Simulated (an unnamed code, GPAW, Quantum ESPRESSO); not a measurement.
# Monolayer T-CoS2: surface electronic structure, part 7 of 8

How far below the vacuum do the levels of monolayer T-CoS2 lie, and where along the normal do they sit?

unnamed code, Quantum ESPRESSO 7.5 and GPAW 26.7.0; DFT, LDA, plane-wave PAW, default files, scalar-relativistic (the session's first sound run).

So far, work function, upper face (eV): step 3 (relaxing the atoms, LDA) 5.98; step 4 (bands by layer, LDA) 5.98; step 6 (Quantum ESPRESSO: planar potential) 6.01.

**9. The same cell in GPAW**

This step: DFT, LDA, PAW datasets of GPAW, plane waves, scalar-relativistic (GPAW 26.7.0).

GPAW, with its own PAW datasets and plane waves, is a further check on the main run's cell.

run.py reads:

```python
import json
import numpy as np
from ase import Atoms
from ase.parallel import paropen
from gpaw import GPAW, PW, FermiDirac, Mixer, MixerDif, setup_paths

atoms = Atoms(['S', 'Co', 'S'],
              cell=[[3.093069, 0.0, -0.0], [-1.546535, 2.678677, -0.0], [-0.0, -0.0, 17.538735]],
              scaled_positions=[[-0.0, -0.0, 0.572113], [0.666667, 0.333333, 0.5], [0.333333, 0.666667, 0.427887]],
              pbc=(True, True, True),
              magmoms=[0.0, 2.0, 0.0])
params = dict(mode=PW(420),
              xc='LDA',
              kpts={'size': (18, 18, 1), 'gamma': True},
              occupations=FermiDirac(0.05),
              nbands=-8,
              maxiter=200,
              txt='gs.txt',
              mixer=MixerDif(0.05, 8, 80))
atoms.calc = calc = GPAW(**params)
atoms.get_potential_energy()
ef = calc.get_fermi_level()
nk, ns = len(calc.get_ibz_k_points()), calc.get_number_of_spins()
out = dict(free=atoms.get_potential_energy(force_consistent=True), ef=ef, nel=calc.get_number_of_electrons(), cell=atoms.cell[:], frac=atoms.get_scaled_positions(wrap=False),
           eig=[[calc.get_eigenvalues(k, s) for k in range(nk)] for s in range(ns)], forces=atoms.get_forces(apply_constraint=False), moments=atoms.get_magnetic_moments())
out['v'] = calc.get_electrostatic_potential().mean(axis=(0, 1))
out['site_potential'] = calc.get_atomic_electrostatic_potentials()
dos = calc.dos(shift_fermi_level=False)
e = ef + np.arange(-30, 12, 0.05)
out['e'], out['dos'] = e - ef, dos.raw_dos(e, width=0.15)
kpts = [[0.333333, 0.333333, 0.0], [0.316667, 0.316667, 0.0], [0.3, 0.3, 0.0], [0.283333, 0.283333, 0.0], ..., [0.35, 0.3, 0.0]]  # list cut here
bands = calc.fixed_density(kpts=kpts, symmetry='off', txt='bands.txt', convergence={'bands': -2})
out['band_e'] = [[bands.get_eigenvalues(k, s) for k in range(len(kpts))] for s in range(ns)]
bands.write('bands.gpw', mode='all')
with paropen('out.json', 'w') as f:
    json.dump(out, f, default=lambda a: a.tolist())
```

Command:

```
$ OMP_NUM_THREADS=1 mpirun -n 4 gpaw python run.py > run.log
```

Numbers of over 12 decimals in the logs are rounded to 6 here.

The log of the run:

```text
__  _  _
 | _ |_)|_||  |
 |__||  | ||/\| - 26.7.0

units:  Angstrom and eV
cores:  4
OpenMP: True

Versions:

Paths:

Git-hashes:

OMP_NUM_THREADS: 1

Environment variables:
  GPAW_CPUPY:          False
  GPAW_DEBUG:          False
  GPAW_MPI_BACKEND:    cgpaw
  GPAW_MPI_OPTIONS:    None
  GPAW_NO_C_EXTENSION: False
  GPAW_NO_GPU_MPI:     False
  GPAW_TRACE:          False
  GPAW_USE_GPUS:       False

Input parameters:
  mode=PW(ecut=420.0),
  kpts=MonkhorstPack(size=(18, 18, 1), gamma=True),
  maxiter=200,
  mixer=Pulay(name='pulay', nmaxold=8, beta=0.05, weight=80, sigma=0.015, g_ss=None),
  nbands=-8,
  occupations=Occupations(name='fermi-dirac', width=0.05, fixmagmom=False),
  xc=XC(name='LDA')

Diagonalizing LCAO Hamiltonian
Converting LCAO to pw mode

       S
            Co
         S

Atoms  # Å, Bohr magnetons
|   | symbol |         x |        y |         z |    initial magnetic moments |
|---|--------|-----------|----------|-----------|-----------------------------|
| 0 |      S |  0.000000 | 0.000000 | 10.034138 | ( 0.0000,  0.0000,  0.0000) |
| 1 |     Co |  1.546536 | 0.892891 |  8.769367 | ( 0.0000,  0.0000,  2.0000) |
| 2 |      S | -0.000002 | 1.785786 |  7.504597 | ( 0.0000,  0.0000,  0.0000) |

Unit cell  # Å
| periodic |         x |         y |         z |   lengths |     angles |
|----------|-----------|-----------|-----------|-----------|------------|
|      yes |  3.093069 |  0.000000 | -0.000000 |  3.093069 |  90.000000 |
|      yes | -1.546535 |  2.678677 | -0.000000 |  3.093070 |  90.000000 |
|      yes | -0.000000 | -0.000000 | 17.538735 | 17.538735 | 120.000002 |

Number of symmetries: 1
Symmetry operations  # r_c * U_cc + t_c -> r_c
|   | kind |            matrix            |
|---|------|------------------------------|
| 0 |  E   |  1, 0, 0,  0, 1, 0,  0, 0, 1 |

BZ-sampling:
  Number of BZ points: 324
  Number of IBZ points: 164

  Monkhorst-Pack size: [18, 18, 1]
  Monkhorst-Pack shift: [0.027778, 0.027778, 0.0]

K-points  # in reciprocal-cell coordinates
|     |                                coordinates |     weight |
|-----|--------------------------------------------|------------|
|   0 | ( -0.00000000,  -0.00000000,   0.00000000) | 0.00308642 |
|   1 | ( -0.00000000,   0.05555556,   0.00000000) | 0.00617284 |
|   2 | ( -0.00000000,   0.11111111,   0.00000000) | 0.00617284 |
|   3 | ( -0.00000000,   0.16666667,   0.00000000) | 0.00617284 |
|   4 | ( -0.00000000,   0.22222222,   0.00000000) | 0.00617284 |
|   5 | ( -0.00000000,   0.27777778,   0.00000000) | 0.00617284 |
|   6 | ( -0.00000000,   0.33333333,   0.00000000) | 0.00617284 |
|   7 | ( -0.00000000,   0.38888889,   0.00000000) | 0.00617284 |
|   8 | ( -0.00000000,   0.44444444,   0.00000000) | 0.00617284 |
|   9 | ( -0.00000000,   0.50000000,   0.00000000) | 0.00308642 |
| ... |                                            |            |
| 163 | (  0.50000000,   0.50000000,   0.00000000) | 0.00308642 |

Plane wave coefficients: 2863
Cutoff: 420.0 eV

Spin-components: 2 (collinear spins)
Bands:           19
Projectors:      16
Spin-degeneracy: 1
Datatype:        complex128

  Storage: CPU
  Wave functions: 282_284_672 bytes (70_571_168 per core)
  Projectors: 170_856_512 bytes (42_714_128 per core)

Parallelization:
  kpt:    4
  domain: 1
  band:   1

Density:
  Valence electrons: 21.0
  Components: 2
  Grid points: [15 15 84]
  Charge: 0.0  # |e|

Potential:
  Grid points: [15 15 84]

species:
  S:
    name:    Sulfur
    Z:       16.0
    valence: 6
    core:    10
    charge:  0.0  # [|e|]
    file:    S.LDA.gz
    compensation charges:
      type: gauss
      rc: 0.24  # [Å]
      lmax: 2
    cutoffs:
      filter: 1.77  # [Å]
      core: 1.66  # [Å]
    projectors
    | kind |    occ | energy [eV] | rcut [Å] |
    |------|--------|-------------|----------|
    |   3s |  2.000 |     -17.278 |    0.974 |
    |   3p |  4.000 |      -7.106 |    0.979 |
    |    s |        |       9.933 |    0.974 |
    |    p |        |      20.105 |    0.979 |
    |    d |        |       0.000 |    0.900 |

    Using partial waves for S as LCAO basis

  Co:
    name:    Cobalt
    Z:       27.0
    valence: 9
    core:    18
    charge:  0.0  # [|e|]
    file:    Co.LDA.gz
    compensation charges:
      type: gauss
      rc: 0.32  # [Å]
      lmax: 2
    cutoffs:
      filter: 1.87  # [Å]
      core: 2.55  # [Å]
    projectors
    | kind |    occ | energy [eV] | rcut [Å] |
    |------|--------|-------------|----------|
    |   4s |  2.000 |      -5.672 |    1.005 |
    |   4p |  0.000 |      -1.387 |    1.058 |
    |   3d |  7.000 |      -8.461 |    1.005 |
    |    s |        |      21.539 |    1.005 |
    |    p |        |      25.825 |    1.058 |
    |    d |        |      18.750 |    1.005 |

    Using partial waves for Co as LCAO basis

Reference energy: -59487.434591  # eV

eigensolver:
  PPCG
  Converge bands: occupied
  niter=2

density mixing:
  Pulay-Mixer
  Linear mixing parameters: 0.05
  Old densities: 8
  Fourier metric: weight=80, sigma=0.015

occupation numbers:
  Fermi-Dirac:
    width: 0.0500  # eV

poisson solver:
  ecut: 3360.0  # eV

xc functional:
  name: None

convergence criteria:
- Maximum [total energy] change in last 3 cyles: 0.0005 eV / valence electron
- Maximum integral of absolute [dens]ity change: 0.0001 electrons / valence electron
- Maximum integral of absolute [eigenst]ate change: 4e-08 eV^2 / valence electron
maximum number of iterations: 200

SCF iterations
|iter     |      energy | eigst |  dens |  magmom |
|---------|-------------|-------|-------|---------|
|iter:   1|  -19.737348 | +0.70 |       |  +2.0013|
|iter:   2|  -19.447173 | -0.89 | -0.78 |  +1.9260|
|iter:   3|  -19.326434 | -1.81 | -0.89 |  +1.8010|
|iter:   4|  -19.322417 | -1.96 | -0.99 |  +1.3971|
|iter:   5|  -19.343016 | -2.51 | -1.16 |  +1.2545|
|iter:   6|  -19.429515 | -2.14 | -1.27 |  +0.6733|
|iter:   7|  -19.470340 | -2.19 | -1.67 |  +0.3891|
|iter:   8|  -19.449123 | -2.79 | -1.61 |  +0.6426|
|iter:   9|  -19.458728 | -2.31 | -1.44 |  +0.3707|
|iter:  10|  -19.460459 | -3.86 | -2.17 |  +0.3372|
|iter:  11|  -19.462767c| -4.22 | -2.20 |  +0.2844|
|iter:  12|  -19.465471c| -3.74 | -2.25 |  +0.1880|
|iter:  13|  -19.466286c| -4.12 | -2.50 |  +0.1256|
|iter:  14|  -19.466312c| -5.40 | -2.62 |  +0.1211|
|iter:  15|  -19.466503c| -4.63 | -2.63 |  +0.0797|
|iter:  16|  -19.466352c| -4.90 | -2.67 |  +0.1103|
|iter:  17|  -19.466714c| -4.54 | -2.61 |  +0.0556|
|iter:  18|  -19.466854c| -5.18 | -2.82 |  +0.0239|
|iter:  19|  -19.466833c| -5.75 | -2.97 |  +0.0318|
|iter:  20|  -19.466843c| -5.82 | -3.07 |  +0.0170|
|iter:  21|  -19.466860c| -6.75 | -3.16 |  +0.0155|
|iter:  22|  -19.466874c| -6.88 | -3.25 |  +0.0133|
|iter:  23|  -19.466874c| -7.30 | -3.41 |  +0.0101|
|iter:  24|  -19.466885c| -7.11 | -3.49 |  +0.0091|
|iter:  25|  -19.466880c| -7.55c| -3.61 |  +0.0084|
|iter:  26|  -19.466884c| -6.74 | -3.67 |  +0.0014|
|iter:  27|  -19.466883c| -7.68c| -4.16c|  +0.0006|

Converged in 27 steps
Energy contributions relative to reference atoms: (reference = -59487.434591)

Energy contributions:
  Kinetic:          25.346715
  Coulomb:         -22.129015
  Zero:              0.352940
  External:          0.000000
  Xc:              -23.025764
  Entropy:          -0.023518
  Spinorbit:         0.000000
  ----------------------------
  Free energy:     -19.478642
  Extrapolated:    -19.466883

dipole moment: (-5.328263, -8.373548, 0.000000)  # |e|*Ang

Total magnetic moment: (0.000000, 0.000000, 0.000623)

Local magnetic moments
|        x |        y |        z |
|----------|----------|----------|
| 0.000000 | 0.000000 | 0.000200 |  # S    0
| 0.000000 | 0.000000 | 0.000273 |  # Co   1
| 0.000000 | 0.000000 | 0.000199 |  # S    2

Fermi level: -1.826
Eigenvalues  # (at kpt = [-0.000, -0.000, 0.000])
| band index |      eig [eV] | occ [0-1] |      eig [eV] | occ [0-1] |
|------------|---------------|-----------|---------------|-----------|
|          0 |       -17.251 |     1.000 |       -17.251 |     1.000 |
|          1 |       -15.182 |     1.000 |       -15.182 |     1.000 |
|          2 |        -7.663 |     1.000 |        -7.662 |     1.000 |
|          3 |        -5.764 |     1.000 |        -5.764 |     1.000 |
|          4 |        -5.764 |     1.000 |        -5.763 |     1.000 |
|          5 |        -3.542 |     1.000 |        -3.542 |     1.000 |
|          6 |        -3.540 |     1.000 |        -3.540 |     1.000 |
|          7 |        -3.326 |     1.000 |        -3.326 |     1.000 |
|          8 |        -2.647 |     1.000 |        -2.647 |     1.000 |
|          9 |        -1.124 |     0.000 |        -1.123 |     0.000 |
|         10 |        -1.124 |     0.000 |        -1.123 |     0.000 |
|         11 |         1.228 |     0.000 |         1.229 |     0.000 |
|         12 |         1.228 |     0.000 |         1.229 |     0.000 |
|         13 |         3.454 |     0.000 |         3.454 |     0.000 |
|         14 |         3.762 |     0.000 |         3.762 |     0.000 |
|         15 |         4.559 |     0.000 |         4.559 |     0.000 |
|         16 |         5.241 |     0.000 |         5.241 |     0.000 |
|        ... |               |           |               |           |
|         18 |         7.189 |     0.000 |         7.189 |     0.000 |

No gap
No difference between direct/indirect transitions

Forces  # eV/Ang
|        x |        y |        z |
|----------|----------|----------|
|  0.00001 | -0.00090 |  0.14766 |  # S    0
| -0.00002 |  0.00001 | -0.00006 |  # Co   1
|  0.00001 |  0.00088 | -0.14773 |  # S    2

  Forces:   0.288  #

Max RSS: 342.547  # MiB
```

Numbers from this step:

- free energy: -19.48 eV
- Fermi energy: -1.826 eV
- absolute magnetization: 0 μB
- work function, upper face: 5.979 eV
- work function, lower face: 5.979 eV
- DOS at the Fermi level: 2.866 states/eV/cell

A(k,E), total, spin up over k along the path and E. Zero: Fermi level.

Values in eV⁻¹, 12 rows by 16 columns, each cell a mean:
```
1.9 1.1 1.1 1.1 0.1 0.1 0.2 0.2 0.4 1.3 0.5 0.1 0.0 0.1 1.2 1.8
0.1 0.2 0.2 0.5 1.6 2.3 2.3 2.4 2.0 1.2 0.2 0.1 0.0 0.1 0.1 0.1
2.4 2.0 2.1 2.1 1.0 0.2 0.2 0.2 0.5 1.4 2.3 1.9 1.1 1.3 2.2 2.5
1.4 1.7 1.6 2.3 2.4 2.4 1.8 2.2 2.4 2.2 1.2 1.0 1.7 2.3 1.5 1.4
0.1 0.2 1.1 0.2 0.5 2.4 3.0 2.5 1.6 1.4 2.5 2.9 2.5 0.6 0.1 0.1
1.4 1.1 0.1 0.7 1.8 0.2 0.1 0.1 0.9 0.4 0.2 0.5 0.8 2.0 1.6 1.4
2.1 2.2 2.1 1.9 0.6 0.4 0.3 0.3 0.7 1.5 0.9 1.1 1.6 1.2 1.5 2.0
0.3 0.8 1.6 1.4 1.1 2.0 2.3 2.2 1.5 0.9 1.5 1.4 1.0 1.3 1.6 0.3
0.7 0.8 1.0 2.1 1.9 0.2 0.1 0.1 0.9 2.3 1.2 0.8 0.2 0.2 0.6 0.7
3.1 2.4 1.5 0.3 0.3 1.2 1.2 1.2 0.8 0.2 1.1 0.7 1.1 1.1 1.2 2.9
0.1 0.1 0.0 0.0 0.0 0.0 0.0 0.0 0.0 0.0 0.1 1.0 0.7 1.0 1.1 0.2
0.0 0.0 0.0 0.0 0.0 0.0 0.0 0.0 0.0 0.0 0.0 0.1 0.6 0.3 0.0 0.0
```
Columns: k along the path (Å⁻¹) from 0 to 3.20; rows upwards: E (eV) from -7.7 to 1.61.

Peaks of A(k,E) at the labelled points: for each region the eleven nearest the zero at most, each over 6 % of that point's highest, and the highest may be left out; weight and spread sum the levels within three half widths or 0.3 eV, so near peaks share levels. Peaks of the spectral function, the first 40 of 62 rows:

```csv
point,weight on,E (eV),A (1/eV),weight near the peak,rms spread of levels (eV)
K,total,-5.72,16.45,6,0.058
K,total,-5.6,27.21,6,0.058
K,total,-3.72,12.6,2,0
K,total,-3.04,25.28,4,0
K,total,-1.12,12.65,2,0
K,total,-0.38,25.51,4,0
K,total,1.46,24.95,4,0
K,top,-5.72,0.58,0.216,0.058
K,top,-5.6,0.998,0.216,0.058
K,top,-3.72,0.742,0.116,0
K,top,-3.04,3.633,0.576,0
K,top,-0.38,1.858,0.292,0
K,top,1.46,2.984,0.479,0
K,middle,-5.72,3.618,1.532,0.055
K,middle,-5.6,7.547,1.532,0.055
K,middle,-3.72,1.092,0.166,0
K,middle,-3.04,8.783,1.392,0
K,middle,-1.12,9.413,1.494,0
K,middle,-0.38,14.4,2.258,0
K,middle,1.46,7.641,1.224,0
Γ,total,-5.84,12.69,2,0
Γ,total,-3.94,25.43,4,0
Γ,total,-1.72,25.85,6,0.101
Γ,total,-1.5,14.14,6,0.101
Γ,total,-0.82,12.92,2,0
Γ,total,0.7,25.44,4,0
Γ,top,-5.84,1.866,0.295,0
Γ,top,-3.94,0.222,0.034,0
Γ,top,-1.5,2.723,0.433,0.028
Γ,top,-0.82,1.874,0.292,0
Γ,top,0.7,0.991,0.155,0
Γ,middle,-5.84,4.827,0.761,0
Γ,middle,-3.94,13.52,2.127,0
Γ,middle,-1.72,18.53,3.374,0.073
Γ,middle,-1.5,3.872,3.374,0.073
Γ,middle,-0.82,3.433,0.527,0
Γ,middle,0.7,2.875,0.45,0
M,total,-6.98,12.69,2,0
M,total,-5.54,12.73,2,0
M,total,-3.84,15.87,4,0.044
```

From the Fermi level. Table of planar mean, electrostatic potential by z:

```csv
z (Å),"planar mean, electrostatic potential (eV)"
0.0,5.98
0.5,5.98
1.0,5.98
1.5,5.98
2.0,5.98
2.5,5.98
3.0,5.98
3.5,5.98
4.0,5.98
4.5,5.97
5.0,5.95
5.5,5.87
6.0,5.46
6.5,3.52
7.0,-4.72
7.5,-20.2
8.0,-8.81
8.5,-11.6
9.0,-12.3
9.5,-8.12
10.0,-20.1
10.5,-5.96
11.0,3.21
11.5,5.39
12.0,5.85
12.5,5.95
13.0,5.97
13.5,5.98
14.0,5.98
14.5,5.98
15.0,5.98
15.5,5.98
16.0,5.98
16.5,5.98
17.0,5.98
```

The DOS has structure finer than the step of the table below, so its rows give means over 1 eV, whole bins alone (the curve runs from -16.7 to 7.7 eV). Peaks (eV: height): -12.4: 4.08, -5.5: 3.99, -3.8: 7.66, -1.1: 4.98, -0.3: 4.3, 2.3: 4.10, 7.6: 3.56.

The DOS by E, zero at the Fermi level; means over each step:

E (eV), DOS (states/eV/cell) and a bar:
```
      -16       0.01 
      -15       0.42 ###
      -14       0.55 #####
      -13       1.86 ###############
      -12       1.16 ##########
      -11       0.00 
      -10       0.00 
       -9       0.00 
       -8       0.00 
       -7       0.37 ###
       -6       1.53 #############
       -5       2.18 ##################
       -4       3.52 #############################
       -3       1.62 #############
       -2       2.20 ##################
       -1       3.65 ##############################
        0       2.69 ######################
        1       1.08 #########
        2       2.64 ######################
        3       0.53 ####
        4       0.00 
        5       0.08 #
        6       1.51 ############
        7       2.38 ####################
```

Levels are drawn here with a half width of 0.05 eV, so heights of A(k,E) don't compare between steps with other widths.

[end of part 7 of 8]

[Logs are printed without paths, hosts, clocks, repeated set-up lines and the standing remarks that a program may print on its own settings, such as how far it seeks lower states.]

[Hosts, paths, dates, database ids (printed as entryN), source tags and the programs' standing remarks are cut or masked in the printed files.]

[Maps of the electrostatic potential energy from the unnamed code leave out the sawtooth potential of an applied field or a dipole correction, so their vacuum need not be flat; work functions include it.]
